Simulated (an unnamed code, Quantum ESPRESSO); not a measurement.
**NaCl (Fm-3m): what a setting does to the phonons**

Which settings are enough for the phonons of NaCl (Fm-3m)?

Program: Quantum ESPRESSO 7.5. Level of theory: DFT PBEsol, scalar-relativistic, plane waves, GBRV ultrasoft pseudopotentials. Results are calculated unless marked as measured.

The database entry behind the starting cell differs from later determinations by our own check (an axis about 0.4 % short against later determinations), so it need not match the best structure at ambient conditions.

## Step 1: Starting point

It takes space group Fm-3m (No. 225, cubic). Conventional cell: a = 5.620 Å, b = 5.620 Å, c = 5.620 Å, α = 90.00°, β = 90.00°, γ = 90.00°. Na has 6 Cl at 2.81 Å nearest. Cl has 6 Na at 2.81 Å nearest. Farther neighbours and most contacts between anions are not listed.

As a file:

```cif
data_structure
_symmetry_space_group_name_H-M 'P 1'
_symmetry_Int_Tables_number 1
_cell_length_a 3.9739
_cell_length_b 3.9739
_cell_length_c 3.9739
_cell_angle_alpha 60.000
_cell_angle_beta 60.000
_cell_angle_gamma 60.000
_cell_volume 44.38
loop_
_atom_site_label
_atom_site_type_symbol
_atom_site_fract_x
_atom_site_fract_y
_atom_site_fract_z
_atom_site_occupancy
Na1 Na 0.00000 0.00000 0.00000 1
Cl2 Cl 0.50000 0.50000 0.50000 1
```

## Step 2: A probe with smearing

A cheap run with smearing and empty bands tells whether the crystal has a gap, which decides between fixed occupations and smearing later on.

File probe.in:

```
&control
   calculation = 'scf'
   prefix = 'x'
   outdir = './tmp'
   pseudo_dir = './pseudo'
   tprnfor = .true.
   tstress = .true.
   verbosity = 'high'
/
&system
   ibrav = 0
   nat = 2
   ntyp = 2
   ecutwfc = 45.0
   ecutrho = 270.0
   occupations = 'smearing'
   smearing = 'gaussian'
   degauss = 0.01
/
&electrons
   conv_thr = 1.0d-07
   mixing_beta = 0.7
   electron_maxstep = 100
/
ATOMIC_SPECIES
 Na     22.9898  Na.upf
 Cl     35.4500  Cl.upf
CELL_PARAMETERS angstrom
    -2.810000000    0.000000000    2.810000000
     0.000000000    2.810000000    2.810000000
    -2.810000000    2.810000000    0.000000000
ATOMIC_POSITIONS crystal
 Na     0.000000000   0.000000000   0.000000000
 Cl     0.500000000   0.500000000   0.500000000
K_POINTS automatic
 6 6 6 0 0 0
```

Launch:

```sh
$ OMP_NUM_THREADS=1 mpirun -n 2 pw.x -nk 2 -in probe.in > probe.out
```

Output:

```text
[banners, grids, parts of the stress and lines that vanish by symmetry left out]
Program PWSCF v.7.5
     Message from routine setup:
     using ibrav=0 with symmetry is DISCOURAGED, use correct ibrav instead
[...]
kinetic-energy cutoff     =      45.0000  Ry
     charge density cutoff     =     270.0000  Ry
     scf convergence threshold =      1.0E-07
[...]
Exchange-correlation= SLA  PW   PSX  PSC
                           (   1   4  10   8   0   0   0)
[...]
48 Sym. Ops., with inversion, found
[...]
(     0          1          0      )
                  (     0          0          1      )
[...]
(  0.0000000  1.0000000  0.0000000 )
                  ( -0.0000000 -0.0000000  1.0000000 )
[...]
(     1          0         -1      )
                  (     0          0         -1      )
[...]
( -0.0000000 -1.0000000 -0.0000000 )
[...]
(     0          1         -1      )
                  (     0          1          0      )
[...]
( -1.0000000  0.0000000  0.0000000 )
                  (  0.0000000  1.0000000 -0.0000000 )
[...]
number of k points=    16  Gaussian smearing, width (Ry)=  0.0100
[...]
End of self-consistent calculation
[...]
the Fermi energy is     4.7187 ev
!    total energy              =    -128.63269596 Ry
[...]
convergence has been achieved in   7 iterations
[...]
atom    1 type  1   force =    -0.00000000   -0.00000000   -0.00000000
     atom    2 type  2   force =    -0.00000000    0.00000000    0.00000000
[...]
Total force =     0.000000     Total SCF correction =     0.000000
[...]
total   stress  (Ry/bohr**3)                   (kbar)     P=       -1.59
[...]
XML data file, charge density, pseudopotentials, collected wavefunctions

   JOB DONE.
```

Elapsed: 4.3 s, on 2 MPI ranks of Intel Xeon Platinum 8488C (Sapphire Rapids), shared host.

Read from the output:

- volume per atom: 22.19 Å³
- pressure: -0.159 GPa
- gap on the k-mesh: 4.971 eV

A gap of 5.0 eV opens on this mesh, so the crystal is taken as an insulator; the start stands at -0.16 GPa.

## Step 3: Relaxation

The relaxation runs at a cutoff a fifth above that of the response, since stress converges more slowly with the basis than frequencies do. Forces and stress are brought to rest with tight thresholds.

File relax.in:

```
&control
   calculation = 'vc-relax'
   prefix = 'x'
   outdir = './tmp'
   pseudo_dir = './pseudo'
   tprnfor = .true.
   tstress = .true.
   forc_conv_thr = 2.0d-05
   etot_conv_thr = 1.0d-07
   nstep = 40
/
&system
   ibrav = 0
   nat = 2
   ntyp = 2
   ecutwfc = 54
   ecutrho = 324.0
   occupations = 'fixed'
   nbnd = 10
/
&electrons
   conv_thr = 1.0d-11
   mixing_beta = 0.7
   electron_maxstep = 100
/
&ions
/
&cell
   press_conv_thr = 0.2
/
ATOMIC_SPECIES
 Na     22.9898  Na.upf
 Cl     35.4500  Cl.upf
CELL_PARAMETERS angstrom
    -2.810000000    0.000000000    2.810000000
     0.000000000    2.810000000    2.810000000
    -2.810000000    2.810000000    0.000000000
ATOMIC_POSITIONS crystal
 Na     0.000000000   0.000000000   0.000000000
 Cl     0.500000000   0.500000000   0.500000000
K_POINTS automatic
 6 6 6 0 0 0
```

Launch:

```sh
$ OMP_NUM_THREADS=1 mpirun -n 2 pw.x -nk 2 -in relax.in > relax.out
```

Output:

```text
[banners, grids, parts of the stress and lines that vanish by symmetry left out]
[banner, memory and clock lines left out]
Program PWSCF v.7.5

[...]
kinetic-energy cutoff     =      54.0000  Ry
     charge density cutoff     =     324.0000  Ry
     scf convergence threshold =      1.0E-11
[...]
energy convergence thresh.=      1.0E-07
     force convergence thresh. =      2.0E-05
     press convergence thresh. =      2.0E-01
     Exchange-correlation= SLA  PW   PSX  PSC
                           (   1   4  10   8   0   0   0)
[...]
48 Sym. Ops., with inversion, found
[...]
number of k points=    16
[...]
End of self-consistent calculation
[...]
highest occupied, lowest unoccupied level (ev):     1.0210    5.9922
!    total energy              =    -128.63289187 Ry
[...]
convergence has been achieved in  10 iterations
[...]
atom    1 type  1   force =    -0.00000000   -0.00000000   -0.00000000
     atom    2 type  2   force =    -0.00000000   -0.00000000    0.00000000
     Total force =     0.000000     Total SCF correction =     0.000000
[...]
total   stress  (Ry/bohr**3)                   (kbar)     P=       -1.37
[...]
number of bfgs steps    =   0
[...]
CELL_PARAMETERS (angstrom)
[...]
ATOMIC_POSITIONS (crystal)
Na               0.0000000000       -0.0000000000        0.0000000000
Cl               0.5000000000        0.5000000000        0.5000000000
[...]
New effective cutoffs (rho, wfc):  323.22   54.01
[...]
End of self-consistent calculation
[...]
highest occupied, lowest unoccupied level (ev):     1.0263    6.0001
!    total energy              =    -128.63289369 Ry
[...]
convergence has been achieved in   4 iterations
[...]
atom    1 type  1   force =     0.00000000    0.00000000   -0.00000000
     atom    2 type  2   force =     0.00000000    0.00000000   -0.00000000
     Total force =     0.000000     Total SCF correction =     0.000000
[...]
total   stress  (Ry/bohr**3)                   (kbar)     P=       -1.19
[...]
number of bfgs steps    =   1
[...]
WARNING: bfgs curvature condition failed, Theta= 0.917
[...]
CELL_PARAMETERS (angstrom)
[...]
ATOMIC_POSITIONS (crystal)
Na              -0.0000000000        0.0000000000        0.0000000000
Cl               0.5000000000        0.5000000000        0.5000000000
[...]
New effective cutoffs (rho, wfc):  323.44   54.04
[...]
End of self-consistent calculation
[...]
highest occupied, lowest unoccupied level (ev):     1.0342    6.0119
!    total energy              =    -128.63289595 Ry
[...]
convergence has been achieved in   7 iterations
[...]
atom    1 type  1   force =     0.00000000    0.00000000    0.00000000
     atom    2 type  2   force =    -0.00000000    0.00000000   -0.00000000
     Total force =     0.000000     Total SCF correction =     0.000000
[...]
total   stress  (Ry/bohr**3)                   (kbar)     P=       -0.93
[...]
number of bfgs steps    =   2
[...]
CELL_PARAMETERS (angstrom)
[...]
ATOMIC_POSITIONS (crystal)
[...]
New effective cutoffs (rho, wfc):  323.78   54.10
[...]
End of self-consistent calculation
[...]
highest occupied, lowest unoccupied level (ev):     1.0462    6.0297
!    total energy              =    -128.63289826 Ry
[...]
convergence has been achieved in   7 iterations
[...]
atom    1 type  1   force =     0.00000000    0.00000000    0.00000000
     atom    2 type  2   force =     0.00000000    0.00000000    0.00000000
     Total force =     0.000000     Total SCF correction =     0.000000
[...]
total   stress  (Ry/bohr**3)                   (kbar)     P=       -0.52
[...]
number of bfgs steps    =   3
[...]
CELL_PARAMETERS (angstrom)
[...]
ATOMIC_POSITIONS (crystal)
[...]
New effective cutoffs (rho, wfc):  324.22   54.17
[...]
End of self-consistent calculation
[...]
highest occupied, lowest unoccupied level (ev):     1.0616    6.0526
!    total energy              =    -128.63289933 Ry
[...]
convergence has been achieved in   7 iterations
[...]
atom    1 type  1   force =     0.00000000    0.00000000    0.00000000
     atom    2 type  2   force =    -0.00000000   -0.00000000   -0.00000000
     Total force =     0.000000     Total SCF correction =     0.000000
[...]
total   stress  (Ry/bohr**3)                   (kbar)     P=        0.00
[...]
number of bfgs steps    =   4
[...]
small trust_radius: resetting bfgs history
[...]
CELL_PARAMETERS (angstrom)
[...]
ATOMIC_POSITIONS (crystal)
[...]
New effective cutoffs (rho, wfc):  324.22   54.17
[...]
End of self-consistent calculation
[...]
highest occupied, lowest unoccupied level (ev):     1.0616    6.0525
!    total energy              =    -128.63289933 Ry
[...]
convergence has been achieved in   1 iterations
[...]
atom    1 type  1   force =    -0.00000000   -0.00000000    0.00000000
     atom    2 type  2   force =    -0.00000000    0.00000000   -0.00000000
     Total force =     0.000000     Total SCF correction =     0.000000
[...]
total   stress  (Ry/bohr**3)                   (kbar)     P=        0.00
[...]
bfgs converged in   6 scf cycles and   5 bfgs steps
[...]
End of BFGS Geometry Optimization
     Final enthalpy           =    -128.6328993275 Ry
     File ./tmp/x.bfgs deleted, as requested
[...]
CELL_PARAMETERS (angstrom)
[...]
ATOMIC_POSITIONS (crystal)
Na              -0.0000000000        0.0000000000       -0.0000000000
Cl               0.5000000000        0.5000000000        0.5000000000
[...]
Final scf calculation at the relaxed structure.
[...]
kinetic-energy cutoff     =      54.0000  Ry
     charge density cutoff     =     324.0000  Ry
     scf convergence threshold =      1.0E-13
[...]
press convergence thresh. =      2.0E-01
     Exchange-correlation= SLA  PW   PSX  PSC
                           (   1   4  10   8   0   0   0)
[...]
48 Sym. Ops., with inversion, found
[...]
number of k points=    16
[...]
c_bands:  1 eigenvalues not converged
     c_bands:  1 eigenvalues not converged
     c_bands:  1 eigenvalues not converged
[...]
End of self-consistent calculation
[...]
highest occupied, lowest unoccupied level (ev):     1.0616    6.0525
!    total energy              =    -128.63289763 Ry
[...]
convergence has been achieved in  12 iterations
[...]
atom    1 type  1   force =     0.00000000    0.00000000    0.00000000
     atom    2 type  2   force =     0.00000000   -0.00000000   -0.00000000
     Total force =     0.000000     Total SCF correction =     0.000000
[...]
total   stress  (Ry/bohr**3)                   (kbar)     P=       -0.01
[...]
XML data file, charge density, pseudopotentials, collected wavefunctions
```

Wall time 23 s (2 MPI ranks).

The steps of the relaxation:

| step | energy less that of the first step (eV) | largest force (eV/Å) | pressure (GPa) | volume (Å³) |
| --- | --- | --- | --- | --- |
| 1 | 0.0000 | 0.0000 | -0.14 | 44.38 |
| 2 | 0.0000 | 0.0000 | -0.12 | 44.35 |
| 3 | -0.0001 | 0.0000 | -0.09 | 44.30 |
| 4 | -0.0001 | 0.0000 | -0.05 | 44.23 |
| 5 | -0.0001 | 0.0000 | 0.00 | 44.14 |
| 6 | -0.0001 | 0.0000 | 0.00 | 44.14 |
| 7 | -0.0001 | 0.0000 | 0.00 | 44.14 |

| conventional cell, symmetrised | before | after | change |
| --- | --- | --- | --- |
| a (Å) | 5.620 | 5.610 | -0.2 % |
| b (Å) | 5.620 | 5.610 | -0.2 % |
| c (Å) | 5.620 | 5.610 | -0.2 % |
| volume (Å³/atom) | 22.19 | 22.07 | -0.5 % |

Final coordinates:

```cif
data_structure
_symmetry_space_group_name_H-M 'P 1'
_symmetry_Int_Tables_number 1
_cell_length_a 3.9669
_cell_length_b 3.9669
_cell_length_c 3.9669
_cell_angle_alpha 60.000
_cell_angle_beta 60.000
_cell_angle_gamma 60.000
_cell_volume 44.14
loop_
_atom_site_label
_atom_site_type_symbol
_atom_site_fract_x
_atom_site_fract_y
_atom_site_fract_z
_atom_site_occupancy
Na1 Na 0.00000 0.00000 0.00000 1
Cl2 Cl 0.50000 0.50000 0.50000 1
```

The last row of the table of steps is pw.x's closing run on a basis chosen anew for the final cell, so its energy can jump.

This step gave:

| Property | Result |
| --- | --- |
| volume per atom | 22.07 Å³ |
| pressure | -0.001 GPa |
| gap on the k-mesh | 4.991 eV |

The volume changes by -0.5 % from the cell with which this run began.

## Step 4: Self-consistent run for the response

Perturbation theory inherits every error of the wavefunctions, so the threshold is set near the limit of the arithmetic. With a gap, occupations are fixed, which also allows the response to an electric field.

File scf.in:

```
&control
   calculation = 'scf'
   prefix = 'x'
   outdir = './tmp'
   pseudo_dir = './pseudo'
   tprnfor = .true.
   tstress = .true.
/
&system
   ibrav = 0
   nat = 2
   ntyp = 2
   ecutwfc = 45.0
   ecutrho = 270.0
   occupations = 'fixed'
   nbnd = 10
/
&electrons
   conv_thr = 1.0d-12
   mixing_beta = 0.7
   electron_maxstep = 100
/
ATOMIC_SPECIES
 Na     22.9898  Na.upf
 Cl     35.4500  Cl.upf
CELL_PARAMETERS angstrom
    -2.805004129    0.000000000    2.805004129
     0.000000000    2.805004129    2.805004129
    -2.805004129    2.805004129    0.000000000
ATOMIC_POSITIONS crystal
 Na     0.000000000   0.000000000   0.000000000
 Cl     0.500000000   0.500000000   0.500000000
K_POINTS automatic
 8 8 8 0 0 0
```

Launch:

```sh
$ OMP_NUM_THREADS=1 mpirun -n 2 pw.x -nk 2 -in scf.in > scf.out
```

Output:

```text
[banners, grids, parts of the stress and lines that vanish by symmetry left out]
[banner, memory and clock lines left out]
Program PWSCF v.7.5

[...]
kinetic-energy cutoff     =      45.0000  Ry
     charge density cutoff     =     270.0000  Ry
     scf convergence threshold =      1.0E-12
[...]
Exchange-correlation= SLA  PW   PSX  PSC
                           (   1   4  10   8   0   0   0)
[...]
48 Sym. Ops., with inversion, found
[...]
number of k points=    29
[...]
End of self-consistent calculation
[...]
highest occupied, lowest unoccupied level (ev):     1.0615    6.0526
!    total energy              =    -128.63270268 Ry
[...]
convergence has been achieved in  10 iterations
[...]
atom    1 type  1   force =     0.00000000   -0.00000000    0.00000000
     atom    2 type  2   force =     0.00000000    0.00000000    0.00000000
     Total force =     0.000000     Total SCF correction =     0.000000
[...]
total   stress  (Ry/bohr**3)                   (kbar)     P=       -0.25
[...]
XML data file, charge density, pseudopotentials, collected wavefunctions
```

Elapsed: 6.1 s, on 2 MPI ranks; 12 s of CPU time.

Numbers from this step:

```yaml
pressure: -0.02500 GPa
```

The cell stands at -0.025 GPa, close enough for phonons.

(Continued in part 2 of 6.)

[Host names and launcher messages were left out of these logs when they were recorded.]

[Logs are printed without paths, hosts, clocks, repeated set-up lines and the standing remarks that a program may print on its own settings, such as how far it seeks lower states.]

[Hosts, paths, dates, database ids (printed as entryN), source tags and the programs' standing remarks are cut or masked in the printed files.]
